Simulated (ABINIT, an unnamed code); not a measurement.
# LiBr (P6_3mc): G0W0 on several meshes in ABINIT, part 2 of 2

How does the mesh move the gap of LiBr (P6_3mc)?

ABINIT 10.8.3; LDA and many-body steps on it, plane waves. Known limits of the many-body steps: not at the basis limit; no spin-orbit coupling; coarse k mesh.

So far. Step 4 (3×3×2): The gap on the mesh goes from 4.63 eV to 7.05 eV, a correction of +2.42 eV. Step 5 (Empty states on the mesh, 3×3×1 mesh, 81 bands): On this mesh the gap is 4.634 eV.

## (6) Screening, 3×3×1 mesh, 75 bands, screening to 114.3 eV

This step: RPA screening on LDA, plane waves, norm-conserving pseudopotentials.

Input file run.abi:

```
acell 3*1.0 Angstrom
rprim 
  4.139870978409 -0.000000000002 0.000000000000
  -2.069935489203 3.585233435693 0.000000000000
  0.000000000000 0.000000000000 6.693291490000
ntypat 2
znucl 3 35
natom 4
typat 1 1 2 2
xred 
  0.666666666667 0.333333333333 0.876875240000
  0.333333333333 0.666666666667 0.376875240000
  0.666666666667 0.333333333333 0.498122760000
  0.333333333333 0.666666666667 0.998122760000
pp_dirpath "pseudos"
pseudos "Li.upf, Br.upf"
ecut 33
ngkpt 3 3 1
nshiftk 1
shiftk 0 0 0
kptopt 1
chksymbreak 0
istwfk *1
occopt 1
irdwfk 1
optdriver 3
nband 75
ecuteps 4.2
inclvkb 2
awtr 1
symchi 1
indata_prefix "in"
outdata_prefix "out"
tmpdata_prefix "tmp"
```

On the command line:

```console
OMP_NUM_THREADS=1 mpirun -n 4 abinit run.abi > log
```

Numbers of over 12 decimals in the logs are rounded to 6 here.

Output:

```text
.Version 10.8.3 of ABINIT. v10.8.2 released Aug 2026.

 Symmetries : space group P6_3 m c (#186); Bravais hP (primitive hexag.)
[... echo of the input left out ...]
== DATASET  1 ==================================================================
-   mpi_nproc: 4, omp_nthreads: 1 (-1 if OMP is not activated)

--- !DatasetInfo
iteration_state: {dtset: 1, }
dimensions: {natom: 4, nkpt: 3, mband: 75, nsppol: 1, nspinor: 1, nspden: 1, mpw: 6090, }
cutoff_energies: {ecut:  33.0, pawecutdg:  -1.0, }
electrons: {nelect:   2.00000000E+01, charge:   0.00000000E+00, occopt:   1.00000000E+00, tsmear:   1.00000000E-02, }

 SCREENING: Calculation of the susceptibility and dielectric matrices

 Based on a program developped by R.W. Godby, V. Olevano, G. Onida, and L. Reining.
 Incorporated in ABINIT by V. Olevano, G.-M. Rignanese, and M. Torrent.
.Using double precision arithmetic ; gwpc =  8

[... cell and pseudopotentials left out ...]
--------------------------------------------------------------------------------

 ==== K-mesh for the wavefunctions ====
 Number of points in the irreducible wedge :     3
[... list of points left out ...]
 Together with 12 symmetry operations and time-reversal symmetry
 yields     9 points in the full Brillouin Zone.

 ==== Q-mesh for the screening function ====
 Number of points in the irreducible wedge :     3
[... list of points left out ...]
 Together with 12 symmetry operations and time-reversal symmetry
 yields     9 points in the full Brillouin Zone.

 setmesh: FFT mesh size selected  =    25x   25x   48
          total number of points  =        30000

 vcoul_init : cutoff-mode = AUXILIARY_FUNCTION
 q-points for optical limit:   1
     1)      0.000010    0.000020    0.000030

- screening: taking advantage of time-reversal symmetry
- Maximum band index for partially occupied states nbvw = 10
- Remaining bands to be divided among processors   nbcw = 65
- Number of bands treated by each node ~16

 Number of electrons calculated from density =   20.0000; Expected =   20.0000
 average of density, n =  0.029832
 r_s =    2.0002
 omega_plasma =   16.6610 [eV]

 calculating chi0 at frequencies [eV] :
  1    0.000000E+00    0.000000E+00
  2    0.000000E+00    1.666097E+01

--------------------------------------------------------------------------------
  q-point number  1        q = ( 0.000000, 0.000000, 0.000000) [r.l.u.]
--------------------------------------------------------------------------------
[... chi0 elements left out ...]
 For q-point:  0.000010 0.000020 0.000030
  dielectric constant =   2.8654
  dielectric constant without local fields =   3.4108

  Average fulfillment of the sum rule on Im[epsilon] for q-point    1 :     69.04  [%]
[... wings left out ...]
  q-point number  2        q = ( 0.333333, 0.000000, 0.000000) [r.l.u.]
--------------------------------------------------------------------------------
[... chi0 elements left out ...]
  Average fulfillment of the sum rule on Im[epsilon] for q-point    2 :     75.33  [%]

 [... 1 further q-points ...]
```

This step gave:

| Property | Result |
| --- | --- |
| ε∞ with local fields, on this mesh, along the program's q direction | 2.865 |
| the same without local fields | 3.411 |
| plasma frequency | 16.66 eV |
| plane waves in the screening matrix | 287 |

## (7) 3×3×1

This step: G0W0 on LDA, plane waves, norm-conserving pseudopotentials.

Changes to run.abi since step 6:

```diff
@@ -25,8 +25,15 @@
 irdwfk 1
-optdriver 3
+optdriver 4
 nband 75
+gwcalctyp 0
+ecutsigx 33
+symsigma 1
+nkptgw 1
+kptgw 
+  0.0000000000 0.0000000000 0.0000000000
+bdgw 
+  8 12
 ecuteps 4.2
-inclvkb 2
-awtr 1
-symchi 1
+irdscr 1
+ppmodel 1
 indata_prefix "in"
```

Output:

```text
.Version 10.8.3 of ABINIT. v10.8.2 released Aug 2026.

 Symmetries : space group P6_3 m c (#186); Bravais hP (primitive hexag.)
[... echo of the input left out ...]
== DATASET  1 ==================================================================
-   mpi_nproc: 4, omp_nthreads: 1 (-1 if OMP is not activated)

--- !DatasetInfo
iteration_state: {dtset: 1, }
dimensions: {natom: 4, nkpt: 3, mband: 75, nsppol: 1, nspinor: 1, nspden: 1, mpw: 6090, }
cutoff_energies: {ecut:  33.0, pawecutdg:  -1.0, }
electrons: {nelect:   2.00000000E+01, charge:   0.00000000E+00, occopt:   1.00000000E+00, tsmear:   1.00000000E-02, }

 SIGMA: Calculation of the GW corrections

 Based on a program developped by R.W. Godby, V. Olevano, G. Onida, and L. Reining.
 Incorporated in ABINIT by V. Olevano, G.-M. Rignanese, and M. Torrent.
.Using double precision arithmetic ; gwpc =  8

[... cell and pseudopotentials left out ...]
--------------------------------------------------------------------------------

 ==== K-mesh for the wavefunctions ====
 Number of points in the irreducible wedge :     3
[... list of points left out ...]
 Together with 12 symmetry operations and time-reversal symmetry
 yields     9 points in the full Brillouin Zone.

 ==== Q-mesh for screening function ====
 Number of points in the irreducible wedge :     3
[... list of points left out ...]
 Together with 12 symmetry operations and time-reversal symmetry
 yields     9 points in the full Brillouin Zone.

 vcoul_init : cutoff-mode = AUXILIARY_FUNCTION
 q-points for optical limit:   1
     1)      0.000010    0.000020    0.000030
 setmesh: FFT mesh size selected  =    36x   36x   72
          total number of points  =        93312

 Number of electrons calculated from density =   20.0000; Expected =   20.0000
[...]
number of q-points in IBZ                           3
 number of symmetry operations                      12
 number of k-points in BZ                            9
 number of q-points in BZ                            9
 number of frequencies for dSigma/dE                 9
 frequency step for dSigma/dE [eV]                0.25
 number of omega for Sigma on real axis              0
 max omega for Sigma on real axis  [eV]           0.00
 zcut for avoiding poles [eV]                     0.10

 EPSILON^-1 parameters (SCR file):
 dimension of the eps^-1 matrix on file            287
 dimension of the eps^-1 matrix used               287
 number of plane-waves for wavefunctions          6039
 number of bands                                    75
 number of q-points in IBZ                           3
 number of frequencies                               2
 number of real frequencies                          1
 number of imag frequencies                          1

 matrix elements of self-energy operator (all in [eV])

 Perturbative Calculation

--- !SelfEnergy_ee
iteration_state: {dtset: 1, }
kpoint     : [   0.000,    0.000,    0.000, ]
spin       : 1
KS_gap     :    4.634
QP_gap     :    7.066
Delta_QP_KS:    2.433
data: !SigmaeeData |
     Band     E0 <VxcDFT>   SigX SigC(E0)      Z dSigC/dE  Sig(E)    E-E0       E
        8  -1.089 -12.918 -16.633   2.209   0.812  -0.232 -14.140  -1.223  -2.312
        9  -1.089 -12.918 -16.633   2.209   0.812  -0.232 -14.140  -1.223  -2.312
       10  -1.047 -12.935 -16.727   2.245   0.811  -0.233 -14.189  -1.255  -2.302
       11   3.587  -7.533  -3.276  -2.870   0.849  -0.178  -6.355   1.178   4.765
       12   5.619  -8.020  -3.491  -2.927   0.845  -0.183  -6.666   1.354   6.973

== END DATASET(S) ==============================================================
================================================================================

 -outvars: echo values of variables after computation  --------
           etotal      0.0000000000E+00
            nband          75
             nkpt           3
          spgroup         186
 [... the other variables as echoed above ...]

 Calculation completed.
```

Numbers from this step:

- G0W0 gap on the points computed: 7.067 eV
- starting gap on the mesh: 4.634 eV
- k of the valence top: 0, 0, 0
- k of the conduction bottom: 0, 0, 0
- Z at the valence top: 0.811
- Z at the conduction bottom: 0.849
- least direct G0W0 gap on the computed points: 7.067 eV

Against G0W0 in ABINIT (3×3×2 mesh, 75 bands, screening to 114.3 eV, Godby-Needs plasmon pole), the gap moves by +0.017 eV.

## (8) Side by side

```
  run   mesh  bands  screening cutoff (eV)  DFT gap (eV)  gap on the mesh (eV)  direct (eV)  ε∞ used
3×3×2  3×3×2     75                  114.3         4.634                 7.050        7.050     2.81
3×3×1  3×3×1     75                  114.3         4.634                 7.067        7.067     2.87
```

## (9) Outcome

- 3×3×2: 7.050 eV
- 3×3×1: 7.067 eV
- known limits: not at the basis limit; no spin-orbit coupling; coarse k mesh

What this shows: 3×3×1: +0.017 eV against 3×3×2. Bands and cutoff are finite, so the gap is not at the basis limit. The miss can reach some tenths of an eV and take either sign; the mesh is an error of its own. In the G0W0 runs levels were corrected at 1 k point alone, so a gap called «on the mesh» is the least over those, and an edge elsewhere would be missed. The 3×3×2 mesh is coarse for this cell, which bears on the long-range parts of exchange and screening. The many-body steps are scalar-relativistic: spin-orbit coupling is not in them.

[Paths, hosts, dates, memory and timing lines, banners, echoed tables and standing remarks are left out of the program output.]

[Logs are printed without paths, hosts, clocks, repeated set-up lines and the standing remarks that a program may print on its own settings, such as how far it seeks lower states.]

[Runs of the session that timed out or met a known fault of the program may be left out.]

[Hosts, paths, dates, database ids (printed as entryN), source tags and the programs' standing remarks are cut or masked in the printed files.]

[G0W0 gaps are taken among the corrected bands and points alone; a level outside them can change the order at an edge.]

[Where the unnamed code stands beside ABINIT at settings called matched, ABINIT's density can come from a denser mesh and the files from another edition; pairs whose starting gaps differed by over 0.03 eV were left out, so agreement reads better than it is.]
